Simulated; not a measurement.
**Al3GaN4 (Pm): N_i (6-fold void), q = −3**

Wanted: the geometry of N_i (6-fold void) at charge −3 in Al3GaN4 (Pm), and the states that it brings. We take a cell of 96 host atoms with 1 N put in.

Calculated with an electronic-structure code; plane-wave PAW DFT, PBEsol and r2SCAN; relaxation and single points of a defect supercell at fixed charge in a uniform background.

## Step 1: The structure

The cell holds 97 atoms: 36 Al, 12 Ga and 49 N. Its edges and angles: a = 10.087 Å, b = 9.390 Å, c = 10.836 Å, α = 90.0°, β = 90.0°, γ = 90.0°. It derives from Al3GaN4 (space group Pm). Nearest the centre at fractional (0.409, 0.288, 0.022): N97 at 0.00 Å, Al58 at 1.86 Å, Al67 at 1.86 Å, N24 at 1.86 Å, N15 at 1.86 Å, N54 at 2.03 Å, Al1 at 2.07 Å, Al74 at 2.47 Å. The cell carries charge −3.

Screening for the image-charge correction: ε∞ = (4.99, 4.79, 4.80), ε0 = (9.98, 8.63, 8.67), from a response run on this crystal (DFPT, PBEsol) at that run's own cell.

The cell's shortest repeat is 9.4 Å.

## Step 2: Relaxing the atoms, PBEsol

Each atom starts 0.05 Å or so off its site in a random direction. Forces are taken at one point at (¼, ¼, ¼). The cell holds 3 electrons more than the neutral one, with a uniform background that keeps it neutral on the whole.

qm3.relax/input.yaml

```yaml
crystal:
  lattice:
    - [5.04346018, 0.0, 0.00012639]
    - [0.0, 3.13005226, 0.0]
    - [-0.00322408, 0.0, 5.41800952]
  atoms:
    - { symbol: Al, position: [0.50022857, 0.5, 0.16733093] }
    - { symbol: Al, position: [0.00091951, 0.5, 0.83480524] }
    - { symbol: Al, position: [0.00108727, 0.0, 0.33169215] }
    - { symbol: Ga, position: [0.49941951, 0.0, 0.66620202] }
    - { symbol: "N", position: [0.11117457, 0.0, 0.66632662] }
    - { symbol: "N", position: [0.12245535, 0.5, 0.16715505] }
    - { symbol: "N", position: [0.6251239, 0.5, 0.84019356] }
    - { symbol: "N", position: [0.62319033, 0.0, 0.32629544] }
  supercell: [2, 3, 2]
  defects:
    - { interstitial: { symbol: "N", position: [0.408744, 0.288057, 0.022429] } }
total_charge: -3
basis:
  ecutwfc: 420
  xc_grid: 2
hamiltonian:
  xc: pbesol
kpoints:
  mp_grid: { grid: [1, 1, 1], shift: [0.25, 0.25, 0.25] }
scf:
  occupations: { method: fixed }
  max_iter: 100
output:
  forces: true
  charged_corrections: { epsilon: [4.99, 4.79, 4.8], static_epsilon: [9.98, 8.63, 8.67] }
relax:
  f_tol: 0.02
  max_steps: 80
  random_displacement: { amplitude: 0.05, seed: 6006 }
checkpoint:
  write: "../qm3.relax.run"
  compress: false
  write_wavefunctions: true
  write_every: 100000
```

On the command line:

```console
dft run input.yaml --threads 4 --pin off --max-ram 14131MiB --backend cpu --events-out ev --progress --plain --runs-dir out
```

Numbers of over 12 decimals in the logs are rounded to 6 here.

The log of the run:

```text
[... repeated set-up lines and file paths are left out, and long positions are rounded to six places ...]
Engine: dft, x86_64-unknown-linux-gnu
Pseudopotentials: kind: paw
Pseudopotential: Al, paw, valence charge 3, recommended cutoff 420 eV (normal), Al.paw
Pseudopotential: Ga, paw, valence charge 13, recommended cutoff 420 eV (normal), Ga.paw
Pseudopotential: N, paw, valence charge 5, recommended cutoff 420 eV (normal), N.paw
Functional definition: PBEsol
  exchange = pbesol_x
  correlation = pbesol_c
Crystal: 97 atoms, lattice volume = 1026.364 Å³
Basis set: ecut = 420 eV, 20007 PW (Γ), exchange–correlation on 144×128×150 points (8 copies of the dense FFT grid, shifted against one another)
Bands: 353, of which v1, the nominal top of the filled ones, is band 256 counted from 1 (255 counted from 0)
Symmetry: 1 space group operations
k-points: 1
Non-local potential: Al, projectors of the file, l = 0: 2, l = 1: 2, l = 2: 1
Non-local potential: Ga, projectors of the file, l = 0: 2, l = 1: 2, l = 2: 3, l = 3: 1
Non-local potential: N, projectors of the file, l = 0: 2, l = 1: 2, l = 2: 1
PAW form: soft (Blöchl's): semilocal exchange-correlation on the pseudo side does not see the compensation charge
PAW frozen core: Al, regenerated for the run's functional, and the local potential with it (the file was generated under x = pbe(κ = 0.804, μ = 0.219515), c = pbe(β = 0.066725))
PAW frozen core: Ga, regenerated for the run's functional, and the local potential with it (the file was generated under x = pbe(κ = 0.804, μ = 0.219515), c = pbe(β = 0.066725))
PAW frozen core: N, regenerated for the run's functional, and the local potential with it (the file was generated under x = pbe(κ = 0.804, μ = 0.219515), c = pbe(β = 0.066725))
PAW one-centre angular grid: Al, 110 points (default); XC on 64 Gauss nodes
PAW one-centre angular grid: Ga, 590 points (default); XC on 64 Gauss nodes
PAW one-centre angular grid: N, 110 points (default); XC on 64 Gauss nodes
Initial density: superposition of atomic densities (neutral atoms scaled as one to the charged cell's electrons: chi_scale 0, normalization atom), corrected by the library's trained network
Initial wavefunctions: pseudopotential atomic-orbital guess
Functional: x = pbesol(κ = 0.804, μ = 0.123457), c = pbesol(β = 0.046)
SCF iter   1: F=—  HF=-82426.594471 eV  |F-HF|=—  |Δ(HF+E_count)|=         —  Δρ=3.42e-2  dr2=2.30e1  ethr=1.77e-3  ⟨swp⟩=5.0  Hψ=1174  notcnv=0  defer=95
preconditioner: auto → Resta (q_TF=auto, 2.430 Å⁻¹)  ε∞=4.4  [insulator: Δε(μ)=1.876 eV  Ē_g=14.316 eV  n_scr=252 (ndim 8)  ℏωp=26.2 eV  f_vac=0.000  ε∞_Penn≈4.4]
SCF iter   2: F=—  HF=-82424.093029 eV  |F-HF|=—  |Δ(HF+E_count)|=    2.50e0  Δρ=3.61e-2  dr2=2.75e1  ethr=1.77e-3  ⟨swp⟩=4.0  Hψ=790  notcnv=0  defer=93
SCF iter   3: F=—  HF=-82422.783925 eV  |F-HF|=—  |Δ(HF+E_count)|=    1.31e0  Δρ=1.43e-2  dr2=6.37e0  ethr=1.77e-3  ⟨swp⟩=2.0  Hψ=617  notcnv=0  defer=95
SCF iter   4: F=—  HF=-82422.031392 eV  |F-HF|=—  |Δ(HF+E_count)|=   7.53e-1  Δρ=6.62e-3  dr2=1.43e0  ethr=1.24e-3  ⟨swp⟩=2.0  Hψ=362  notcnv=0  defer=93
SCF iter   5: F=—  HF=-82422.039921 eV  |F-HF|=—  |Δ(HF+E_count)|=   8.53e-3  Δρ=1.80e-2  dr2=6.63e0  ethr=2.79e-4  ⟨swp⟩=2.0  Hψ=367  notcnv=0  defer=95  recentre
SCF iter   6: F=—  HF=-82421.877293 eV  |F-HF|=—  |Δ(HF+E_count)|=   1.63e-1  Δρ=3.73e-3  dr2=1.97e-1  ethr=2.79e-4  ⟨swp⟩=2.0  Hψ=409  notcnv=0  defer=95
SCF iter   7: F=—  HF=-82421.875024 eV  |F-HF|=—  |Δ(HF+E_count)|=   2.27e-3  Δρ=3.54e-3  dr2=2.53e-1  ethr=3.85e-5  ⟨swp⟩=2.0  Hψ=362  notcnv=0  defer=95
SCF iter   8: F=—  HF=-82421.861219 eV  |F-HF|=—  |Δ(HF+E_count)|=   1.38e-2  Δρ=1.12e-3  dr2=2.47e-2  ethr=3.85e-5  ⟨swp⟩=2.0  Hψ=265  notcnv=0  defer=95
SCF iter   9: F=—  HF=-82421.860104 eV  |F-HF|=—  |Δ(HF+E_count)|=   1.11e-3  Δρ=2.16e-4  dr2=8.09e-4  ethr=4.83e-6  ⟨swp⟩=2.0  Hψ=264  notcnv=0  defer=95
SCF iter  10: F=—  HF=-82421.859316 eV  |F-HF|=—  |Δ(HF+E_count)|=   7.88e-4  Δρ=1.43e-4  dr2=3.54e-4  ethr=1.58e-7  ⟨swp⟩=2.0  Hψ=501  notcnv=0  defer=94
SCF iter  11: F=—  HF=-82421.859285 eV  |F-HF|=—  |Δ(HF+E_count)|=   3.07e-5  Δρ=5.41e-5  dr2=3.57e-5  ethr=6.92e-8  ⟨swp⟩=2.0  Hψ=410  notcnv=0  defer=94
SCF iter  12: F=-82421.859280 eV  HF=-82421.859281 eV  |F-HF|=6.25e-7  |Δ(HF+E_count)|=   4.69e-6  Δρ=1.22e-5  dr2=1.56e-6  ethr=1.95e-9  ⟨swp⟩=4.0  Hψ=874  notcnv=0
SCF 1 converged in 12 iterations: F = -82421.859280 eV  dr2 = 1.56e-6
  greatest PAW one-centre occupation: 0.996 electrons in one spin orbital (limit 2), on the Ga atom at site 75 (counted from 0), in its partial waves of l = 2
relax step   1: F+E_penalty+E_count = -82421.85928013 eV  Δ(F+E_penalty+E_count) = +0.000e0 eV  max|allowed force component| = 5.002e0 eV/Å  Δτ_max = 0.0000 Å  (12 SCF iters, dr2 threshold 1.00e-5 eV, accepted)
[... the SCF cycles and remarks between the steps are left out from here to the last step ...]
relax step   2: F+E_penalty+E_count = -82427.03165728 eV  Δ(F+E_penalty+E_count) = -5.172e0 eV  max|allowed force component| = 4.819e0 eV/Å  Δτ_max = 0.1465 Å  (8 SCF iters, dr2 threshold 1.00e-4 eV, accepted)
relax step   3: F+E_penalty+E_count = -82430.33938026 eV  Δ(F+E_penalty+E_count) = -3.308e0 eV  max|allowed force component| = 1.269e0 eV/Å  Δτ_max = 0.1947 Å  (7 SCF iters, dr2 threshold 1.00e-4 eV, accepted)
relax step   4: F+E_penalty+E_count = -82430.93241624 eV  Δ(F+E_penalty+E_count) = -5.930e-1 eV  max|allowed force component| = 5.198e-1 eV/Å  Δτ_max = 0.2000 Å  (6 SCF iters, dr2 threshold 1.00e-4 eV, accepted)
relax step   5: F+E_penalty+E_count = -82431.00243352 eV  Δ(F+E_penalty+E_count) = -7.002e-2 eV  max|allowed force component| = 3.595e-1 eV/Å  Δτ_max = 0.0450 Å  (6 SCF iters, dr2 threshold 1.87e-5 eV, accepted)
relax step   6: F+E_penalty+E_count = -82431.01452286 eV  Δ(F+E_penalty+E_count) = -1.209e-2 eV  max|allowed force component| = 9.547e-2 eV/Å  Δτ_max = 0.0377 Å  (5 SCF iters, dr2 threshold 2.17e-5 eV, accepted)
relax step   7: F+E_penalty+E_count = -82431.01942590 eV  Δ(F+E_penalty+E_count) = -4.903e-3 eV  max|allowed force component| = 3.109e-2 eV/Å  Δτ_max = 0.0112 Å  (6 SCF iters, dr2 threshold 6.43e-7 eV, accepted)
SCF iter   1: F=—  HF=-82431.020603 eV  |F-HF|=—  |Δ(HF+E_count)|=         —  Δρ=2.34e-4  dr2=3.13e-4  ethr=6.31e-7  ⟨swp⟩=4.0  Hψ=690  notcnv=0  defer=95
SCF iter   2: F=—  HF=-82431.020536 eV  |F-HF|=—  |Δ(HF+E_count)|=   6.69e-5  Δρ=1.11e-4  dr2=6.54e-5  ethr=6.12e-8  ⟨swp⟩=2.0  Hψ=547  notcnv=0  defer=90
SCF iter   3: F=—  HF=-82431.019660 eV  |F-HF|=—  |Δ(HF+E_count)|=   8.76e-4  Δρ=3.45e-5  dr2=1.07e-5  ethr=1.28e-8  ⟨swp⟩=2.0  Hψ=515  notcnv=0  defer=90
SCF iter   4: F=—  HF=-82431.019658 eV  |F-HF|=—  |Δ(HF+E_count)|=   1.53e-6  Δρ=8.88e-6  dr2=7.20e-7  ethr=2.09e-9  ⟨swp⟩=2.0  Hψ=518  notcnv=0  defer=90
SCF iter   5: F=—  HF=-82431.019658 eV  |F-HF|=—  |Δ(HF+E_count)|=   3.37e-8  Δρ=4.36e-6  dr2=1.99e-7  ethr=1.95e-11  ⟨swp⟩=4.0  Hψ=1050  notcnv=0
SCF iter   6: F=-82431.019658 eV  HF=-82431.019658 eV  |F-HF|=3.78e-10  |Δ(HF+E_count)|=   5.34e-8  Δρ=7.34e-7  dr2=5.57e-9  ethr=1.95e-11  ⟨swp⟩=4.0  Hψ=877  notcnv=0
SCF 8 converged in 6 iterations: F = -82431.019658 eV  dr2 = 5.57e-9
relax step   8: F+E_penalty+E_count = -82431.01965797 eV  Δ(F+E_penalty+E_count) = -2.321e-4 eV  max|allowed force component| = 7.395e-3 eV/Å  Δτ_max = 0.0046 Å  (6 SCF iters, accepted)
NSCF: frozen V_eff on 1 k-points
the band table was solved once a step of the walk had ended and its energy, with any forces and stress, was formed, with the checks that follow a solve (1658 applications of the Hamiltonian). They found nothing against the state; [...]
SCF converged after 6 iterations
Free energy (F): -82431.019658 eV
Harris-Foulkes:  -82431.019658 eV  (|F-HF|=3.78e-10)
Internal energy: -82431.019658 eV  (E = F + TS)
E sigma→0 (E₀):  -82431.019658 eV
Fermi energy:    9.632032 eV
--- Per-component energies (eV) ---
  E_band       = 353.303962
  E_kinetic    = 8869.217616
  E_local      = -38211.756810  (includes V_loc(G=0)·N_el)
  E_nonlocal   = 7764.877501
  E_hartree    = 16815.948133
  E_xc         = -5253.081713
  E_vxc        = -5598.466073  (∫ρ·V_xc dr)
  E_paw        = -45834.029260  (= ΣΔE_a)
  E_vpaw       = -6102.468215  (= ΣTr[D̂ρ^β])
  E_aug_tail   = 0.003630  (compensation charges beyond the density's cutoff)
  E_ewald      = -26594.620336
  E_core_change = 12.421581  (= ΣΔE_core)
  E_smearing   = -0.000000  (= −TS)
  E_closure    = 0.000000  (closes the sum)
  E_deformation_potential = -52.490054  (in the stress; not in F)
  Σ components = -82431.019658   (vs F -82431.019658, Δ=0.00e0)
--- Forces (eV/Å), atoms counted from 1 ---
  atom   1  Al    -0.00092588    -0.00213068    -0.00279072
  atom   2  Al     0.00072924    -0.00043502     0.00093996
  [... 12 atoms left out ...]
  atom  15  N     -0.00361556    -0.00168506    -0.00148286
  [... 8 atoms left out ...]
  atom  24  N     -0.00200725     0.00072732     0.00043849
  [... 6 atoms left out ...]
  atom  31  N     -0.00176266    -0.00017462    -0.00031990
  [... 22 atoms left out ...]
  atom  54  N      0.00235911    -0.00041268     0.00018096
  [... 3 atoms left out ...]
  atom  58  Al    -0.00032180     0.00301701    -0.00271877
  [... 8 atoms left out ...]
  atom  67  Al    -0.00419230    -0.00057602    -0.00232630
  [... 6 atoms left out ...]
  atom  74  Al    -0.00052661    -0.00318890    -0.00245127
  [... 2 atoms left out ...]
  atom  77  N     -0.00039520    -0.00035880    -0.00189263
  [... 19 atoms left out ...]
  atom  97  N      0.00350606     0.00098256     0.00265278
  max |Σ_I F_I| component: 2.31e-5 eV/Å
--- Charged-cell corrections in eV (Makov–Payne, q = -3.000 e, ε = [9.980, 8.630, 8.670]) ---
  F (periodic)     = -82431.019658  (uncorrected; the corrections below are reported, never added to it)
  E_corr1          = +1.995180  (monopole, q²α_M/2ε̄L, of the cell on which ε is isotropic)
  F Makov-Payne    = -82429.024478  (F + E_corr1; no measured alignment; for a localised charge, not one spread in a band: unchecked)
  no potential alignment in this run, which stands beside a crystal: run the host's input off dft write-host-input, and read the two finished runs by dft place-levels (neither reads a slab, a wire or a sheet, whose cell leaves a vacuum)
--- Band table (eV) ---
  k-point 0: bands = ["-7.5448", "-7.1898", "-7.1438", "-7.1120", [... 345 left out ...] "17.6054", "17.6658", "17.7207", "17.7355"]
--- Relaxed structure (8 steps of the walk, 8 accepted, 0 SCFs on fresh bases) ---
  F+E_penalty+E_count = -82431.01965797 eV   max|allowed force component| = 7.395e-3 eV/Å
  atoms:
    - { symbol: Al, position: [0.265859, 0.184892, 0.077594] }
    - { symbol: Al, position: [-0.002276, 0.164411, 0.420310] }
    [... 12 atoms left out ...]
    - { symbol: N, position: [0.297854, 0.145227, 0.903702] }
    [... 8 atoms left out ...]
    - { symbol: N, position: [0.294235, 0.332663, 0.199742] }
    [... 6 atoms left out ...]
    - { symbol: N, position: [0.297695, 0.520359, 0.903563] }
    [... 22 atoms left out ...]
    - { symbol: N, position: [0.573719, 0.158804, 0.089953] }
    [... 3 atoms left out ...]
    - { symbol: Al, position: [0.487050, 0.182986, 0.927259] }
    [... 8 atoms left out ...]
    - { symbol: Al, position: [0.489495, 0.332740, 0.159050] }
    [... 6 atoms left out ...]
    - { symbol: Al, position: [0.486946, 0.482509, 0.927235] }
    [... 2 atoms left out ...]
    - { symbol: N, position: [0.565046, 0.332723, 0.826305] }
    [... 19 atoms left out ...]
    - { symbol: N, position: [0.393500, 0.332757, 0.011814] }
```

Wall time 76 s (4 threads of Intel Xeon Platinum 8488C (Sapphire Rapids), shared host); peak memory 2.3 GiB; 4.7 min of CPU time.

The steps of the relaxation:

```csv
step,energy less that of the first step (eV),largest force component (eV/Å)
1,0.0000,5.0025
2,-5.1724,4.8194
3,-8.4801,1.2685
4,-9.0731,0.5198
5,-9.1432,0.3595
6,-9.1552,0.0955
7,-9.1601,0.0311
8,-9.1604,0.0074
```

The atoms that moved most (Å, from the sites as typed, ahead of the random displacement, the mean shift of all atoms taken out):

```csv
atom,dx,dy,dz,length
N97,-0.156,0.421,-0.123,0.466
N24,-0.177,-0.005,0.389,0.427
N15,-0.150,-0.200,-0.185,0.311
N31,-0.152,0.193,-0.187,0.308
Ga20,-0.086,-0.004,0.256,0.270
Al17,0.157,-0.182,-0.074,0.252
Al1,0.157,0.173,-0.073,0.245
Al74,-0.138,-0.163,0.099,0.235
```

The largest force component ends at 0.0074 eV/Å, within the tolerance of 0.02 eV/Å. The energy fell by 9.16 eV, counted from the randomly displaced start.

Neighbours of N97 at the end:

```csv
atom,distance (Å)
Al67,1.866
Al74,1.925
Al58,1.926
Al17,2.022
Al1,2.024
N24,2.270
Ga28,2.324
N15,2.324
N31,2.326
```

## Step 3: Levels and charges at this geometry

Defect states can disperse in a cell of this size, so the energy is taken again at a 2×2×2 shifted mesh, on the relaxed structure. This run also reports how far each state near the gap is spread.

The sampling is now a 2×2×2 shifted mesh.

qm3.point/input.yaml

```yaml
crystal:
  checkpoint: "../qm3.relax.run"
  host: checkpoint
total_charge: -3
basis:
  ecutwfc: 420
  xc_grid: 2
hamiltonian:
  xc: pbesol
kpoints:
  mp_grid: { grid: [2, 2, 2], shift: [0.5, 0.5, 0.5] }
scf:
  occupations: { method: fermi_dirac, width: 0.01 }
  max_iter: 100
output:
  forces: true
  eigenvalues: true
  charged_corrections:
    epsilon: [4.99, 4.79, 4.8]
    static_epsilon: [9.98, 8.63, 8.67]
    defect_position: [0.408744, 0.288057, 0.022429]
  eigenstates: { localisation: true }
  populations: true
checkpoint:
  read: "../qm3.relax.run"
  write: "../qm3.point.run"
  compress: false
  write_wavefunctions: false
  write_every: 100000
```

The log of the run:

```text
[...]
crystal.checkpoint: the structure is that of <dir>, a `relax` run, at its step 8: its result, under pbesol at a charge of -3 e; 97 atoms read, 0 with a starting moment; crystal.structure_sha256 for this input is
[...]
Crystal: 97 atoms, lattice volume = 1026.364 Å³
Basis set: ecut = 420 eV, 20007 PW (Γ), exchange–correlation on 144×128×150 points (8 copies of the dense FFT grid, shifted against one another)
Bands: 353, of which v1, the nominal top of the filled ones, is band 256 counted from 1 (255 counted from 0)
Symmetry: 1 space group operations
[...]
k-points: 4 of 8 (time reversal used)
[...]
Stability of the state it starts from, as read at its close in the unpolarized treatment: not read negative (Ritz values of 1 − χ₀K, real part plus size of imaginary part, from 1.1 to 1.7, by its mixing steps under no symmetry)
[...]
iter 1 solved again at ethr=6.23e-8 eV; its pass at ethr=3.10e-3 eV (dr2=3.19e-4 eV) is discarded
[...]
SCF iter   6: F=-82431.026173 eV  HF=-82431.026173 eV  |F-HF|=2.36e-9  |Δ(HF+E_count)|=   2.35e-8  Δρ=5.20e-7  dr2=4.21e-9  ethr=8.22e-12  ⟨swp⟩=4.0  Hψ=4223  notcnv=0
SCF 1 converged in 6 iterations: F = -82431.026173 eV  dr2 = 4.21e-9
[...]
SCF converged after 6 iterations
Free energy (F): -82431.026173 eV
[...]
Internal energy: -82431.026173 eV  (E = F + TS)
E sigma→0 (E₀):  -82431.026173 eV
Fermi energy:    10.799170 eV
[...]
--- Forces (eV/Å), atoms counted from 1 ---
  atom   1  Al    -0.00497632    -0.00289249    -0.00357332
  atom   2  Al    -0.00230626     0.00293744     0.00731495
  [... 12 atoms left out ...]
  atom  15  N     -0.01258046    -0.02266508    -0.01544848
  [... 1 atom left out ...]
  atom  17  Al    -0.00614946     0.01210389    -0.00059070
  [... 6 atoms left out ...]
  atom  24  N     -0.00012839     0.00218991    -0.01982546
  [... 3 atoms left out ...]
  atom  28  Ga    -0.00312330     0.00296287     0.00607662
  [... 25 atoms left out ...]
  atom  54  N      0.00361560     0.00426144    -0.00424016
  [... 3 atoms left out ...]
  atom  58  Al    -0.00098799    -0.00410593    -0.00108178
  [... 8 atoms left out ...]
  atom  67  Al     0.00123914    -0.00199747     0.00075166
  [... 6 atoms left out ...]
  atom  74  Al     0.00445719     0.00101140    -0.00395894
  [... 22 atoms left out ...]
  atom  97  N      0.00474218     0.01257698     0.01249430
  max |Σ_I F_I| component: 4.48e-5 eV/Å
[...]
F Makov-Payne    = n/a  (the rows are of the electrons' constant alone; dft place-levels tells what screens the charge)
[...]
--- Band table (eV) ---
[...]
[... further k-points left out ...]
--- Löwdin populations: 97 sites ---
  site symbol       q [e]
     0     Al      1.9689
     1     Al      1.9292
  [... 12 atoms left out ...]
    14      N      5.8616
  [... 1 atom left out ...]
    16     Al      1.9694
  [... 6 atoms left out ...]
    23      N      5.9227
  [... 3 atoms left out ...]
    27     Ga     12.3027
  [... 25 atoms left out ...]
    53      N      6.0134
  [... 3 atoms left out ...]
    57     Al      1.9525
  [... 8 atoms left out ...]
    66     Al      1.9687
  [... 6 atoms left out ...]
    73     Al      1.9527
  [... 22 atoms left out ...]
    96      N      6.0469
  spilling = 0.005846 (of n_electrons = 512.000000)
```

Elapsed: 67 s, on 4 threads; peak memory 6.2 GiB.

Under PBEsol at a 2×2×2 shifted mesh the largest force component on this structure is 0.02 eV/Å.

(Continued in part 2 of 2.)

[Logs are printed without paths, hosts, clocks, repeated set-up lines and the standing remarks that a program may print on its own settings, such as how far it seeks lower states.]

[Hosts, paths, dates, database ids (printed as entryN), source tags and the programs' standing remarks are cut or masked in the printed files.]

[A defect's name tells the site on which it was built; relaxed atoms can leave that site.]

[For some hosts the program warned that the k-mesh of the response run may be too coarse for force constants and the static dielectric constant; such warnings are not shown here.]
